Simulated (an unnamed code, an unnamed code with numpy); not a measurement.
# Strain and the band edges of In2O3, part 2 of 2

Aim: how do the band edges of In2O3 move and split under small strains? The cell was relaxed beforehand at this level; its volume lies 1.1 % over that of the starting entry.

unnamed code; DFT PBEsol, scalar-relativistic, plane waves, PAW; PAW set soft_1.

So far. Step 5 (Strained cell: uniform, -0.5 %): The pressure is 2.64 GPa.

## (9) Strained cell: along z, -0.5 %

The opposite sign, so that central differences cancel the even orders.

The cell differs from the one that the last finished run ended in (a 5.817 → 5.777 Å, b 5.817 → 5.777 Å, c 5.817 → 5.777 Å, α 56.6 → 57.0°, β 56.6 → 57.0°, γ 56.6 → 57.0°).

File input.yaml:

```yaml
crystal:
  lattice:
    - [2.7563318563, 1.5913689392, 4.8208715839]
    - [-2.7563318563, 1.5913689392, 4.8208715839]
    - [0.0, -3.1827378785, 4.8208715839]
  atoms:
    - { symbol: In, position: [0.35743027, 0.35743027, 0.35743027] }
    - { symbol: In, position: [0.14256973, 0.14256973, 0.14256973] }
    - { symbol: In, position: [0.64256973, 0.64256973, 0.64256973] }
    - { symbol: In, position: [0.85743027, 0.85743027, 0.85743027] }
    - { symbol: O, position: [0.5458444965, 0.9541555035, 0.25] }
    - { symbol: O, position: [0.25, 0.5458444965, 0.9541555035] }
    - { symbol: O, position: [0.9541555035, 0.25, 0.5458444965] }
    - { symbol: O, position: [0.4541555035, 0.0458444965, 0.75] }
    - { symbol: O, position: [0.75, 0.4541555035, 0.0458444965] }
    - { symbol: O, position: [0.0458444965, 0.75, 0.4541555035] }
kpoints:
  mp_grid: { grid: [6, 6, 6] }
hamiltonian:
  xc: pbesol
  pseudopotentials: { kind: paw, paw: { folder: soft_1 }, xc_functional: pbe }
scf:
  occupations: { method: gaussian, width: 0.01 }
  n_extra_bands: 10
output:
  forces: true
  stress: true
  eigenvalues: true
  eigenstates:
    kpoints:
      - [0.0, 0.0, 0.0]
      - [-0.025890691, -0.025890691, -0.318139286]
      - [-0.025890691, -0.318139286, -0.025890691]
      - [-0.318139286, -0.025890691, -0.025890691]
  write_potential: true
  volumetric_format: npy
basis:
  ecutwfc: 600.0
relax:
  adjacent_minimum: "off"
  f_tol: 0.002
  max_steps: 30
```

The run is started by

```bash
dft run input.yaml --threads 4 --pin off --max-ram 16384MiB --backend cpu --events-out ev --progress --plain --runs-dir out
```

Numbers of over 12 decimals in the logs are rounded to 6 here.

Log:

```text
[...]
Crystal: 10 atoms, lattice volume = 126.876 Å³
Basis set: ecut = 600 eV, 4189 PW (Γ), exchange–correlation on 96×96×96 points (8 copies of the dense FFT grid, shifted against one another)
Bands: 54, of which v1, the nominal top of the filled ones, is band 44 counted from 1 (43 counted from 0)
Symmetry: 12 space group operations
[...]
- { symbol: In, position: [0.642262, 0.642262, 0.642262] }
    - { symbol: In, position: [0.857738, 0.857738, 0.857738] }
    - { symbol: O, position: [0.545706, 0.954294, 0.250000] }
    - { symbol: O, position: [0.250000, 0.545706, 0.954294] }
    - { symbol: O, position: [0.954294, 0.250000, 0.545706] }
    - { symbol: O, position: [0.454294, 0.045706, 0.75] }
    - { symbol: O, position: [0.75, 0.454294, 0.045706] }
    - { symbol: O, position: [0.045706, 0.75, 0.454294] }
[key lines of the parts left out:]
SCF converged after 5 iterations
Free energy (F): -25467.881866 eV
Fermi energy:    9.376707 eV
P = ⅓ Tr σ = 0.7322 GPa (7.322 kbar)
```

It took 19 s on 4 threads of Arm Neoverse V2, shared host; peak memory 0.75 GiB.

From the run's Fermi level; bands 1 to 44 are filled. Levels at the listed points:

```tsv
k1	k2	k3	band 42 (eV)	band 43 (eV)	band 44 (eV)	band 45 (eV)	band 46 (eV)	band 47 (eV)
0	0	0	-0.8349	-0.6252	-0.6252	0.5684	4.799	5.585
-0.0259	-0.0259	-0.3181	-0.9826	-0.7457	-0.5653	2.614	5.301	5.363
-0.0259	-0.3181	-0.0259	-0.9826	-0.7457	-0.5653	2.614	5.301	5.363
-0.3181	-0.0259	-0.0259	-0.9826	-0.7457	-0.5653	2.614	5.301	5.363
```

## (10) Deformation potentials

Levels of different cells share no zero. Differences between bands need none; single edges are taken against the potential at the nuclei.

This step: DFT PBEsol, scalar-relativistic, plane waves, PAW; PAW set soft_1 (unnamed code with numpy post-processing).

This step gave:

- modulus for uniform scaling (Voigt): 169.8 GPa
- conduction volume potential: -5.276 eV, from the electrostatic potential at the nuclei
- valence volume potential: 1.265 eV, from the electrostatic potential at the nuclei
- longitudinal constants: 281.7, 281.7, 209.2 GPa, along x, y and z of the run's Cartesian frame, ions relaxed
- effective acoustic potentials: 5.05, 1.22 eV, electrons and holes, as the scattering model takes them: the volume part, with a shear part where a uniaxial potential or b and d were obtained; below cubic symmetry the r.m.s. over the strain directions that were run, each counted once
- bulk modulus: 163 GPa
- volume deformation potential of the gap: -6.541 eV, dE_gap/dlnV
- pressure coefficient of the gap: 36.8 meV/GPa

Central differences at +-0.005; hydro per unit volume strain; mean over a degenerate set; potential at the nuclei: smooth potential under a Gaussian of 0.2 Å, mean over atoms; neither reference gives absolute potentials. Deformation, by row:

```tsv
strain	band	point	kx (Å⁻¹)	ky (Å⁻¹)	kz (Å⁻¹)	dE/d(strain), from the electrostatic potential at the nuclei (eV)	the same from the deepest semicore band (eV)	lowest branch less the mean (eV)	highest branch less the mean (eV)
hydro	conduction	Γ	0	0	0	-5.276	-	-	-
hydro	valence	(0.03,0.03,0.32)	0	0.385	-0.16	1.265	-	-	-
xx	conduction	Γ	0	0	0	-5.904	-	-	-
xx	valence	(0.03,0.03,0.32)	0	0.385	-0.16	1.383	-	-	-
xx	valence	(0.03,0.03,0.32)	0.333	-0.192	-0.16	1.726	-	-	-
zz	conduction	Γ	0	0	0	-4.014	-	-	-
zz	valence	(0.03,0.03,0.32)	0	0.385	-0.16	0.576	-	-	-
```

One per cent more volume, by uniform scaling, moves the gap of 1.11 eV by -65 meV.

## (11) Outcome

```
modulus for uniform scaling (Voigt)     : 169.8 GPa
conduction volume potential             : -5.276 eV, from the electrostatic potential at the nuclei
valence volume potential                : 1.265 eV, from the electrostatic potential at the nuclei
longitudinal constants                  : 281.7, 281.7, 209.2 GPa, along x, y and z of the run's Cartesian frame, ions relaxed
effective acoustic potentials           : 5.05, 1.22 eV, electrons and holes, as the scattering model takes them: the volume part, with a shear part where a uniaxial potential or b and d were obtained; below cubic symmetry the r.m.s. over the strain directions that were run, each counted once
bulk modulus                            : 163 GPa
volume deformation potential of the gap : -6.541 eV, dE_gap/dlnV
pressure coefficient of the gap         : 36.8 meV/GPa
```

The gap changes by -6.54 eV per unit of uniform volume strain, and by 37 meV per GPa of hydrostatic pressure. Uniform shrinking of the cell opens the gap. Pressure strains the axes unevenly, so the pressure coefficient follows from the strain along each axis and is not the volume potential over the bulk modulus. Differences between bands need no reference. Shifts of a single edge depend on the reference, and the one used here is not absolute. Spin–orbit coupling is left out, which can shift and split bands of the heavier elements. A valley off the symmetry points is so flat that its masses mean little at room temperature. The PAW files were made for PBE, whichever functional acts on the valence electrons. Below cubic symmetry pressure strains the axes unequally, so the pressure coefficient is built from the potentials along the axes and differs from −a/B.

Computed beside measured:

| quantity | measured | PBEsol |
| --- | --- | --- |
| band gap (least gap) (eV) | 3.08 | 1.11 (-1.97 eV) |

Measured values from pmc:11650617 (2024).

How well it matches: The band gap is off by -1.97 eV. Local and semilocal functionals usually give gaps below the measured ones. An optical gap can lie under the band gap by the exciton's binding. Spin-orbit coupling, left out here, can change the gap with such heavy elements. Zero-point and thermal motion shift the measured gap.

[Launcher and loader lines and one remark on files are left out of these logs.]

[Logs are printed without paths, hosts, clocks, repeated set-up lines and the standing remarks that a program may print on its own settings, such as how far it seeks lower states.]

[Hosts, paths, dates, database ids (printed as entryN), source tags and the programs' standing remarks are cut or masked in the printed files.]
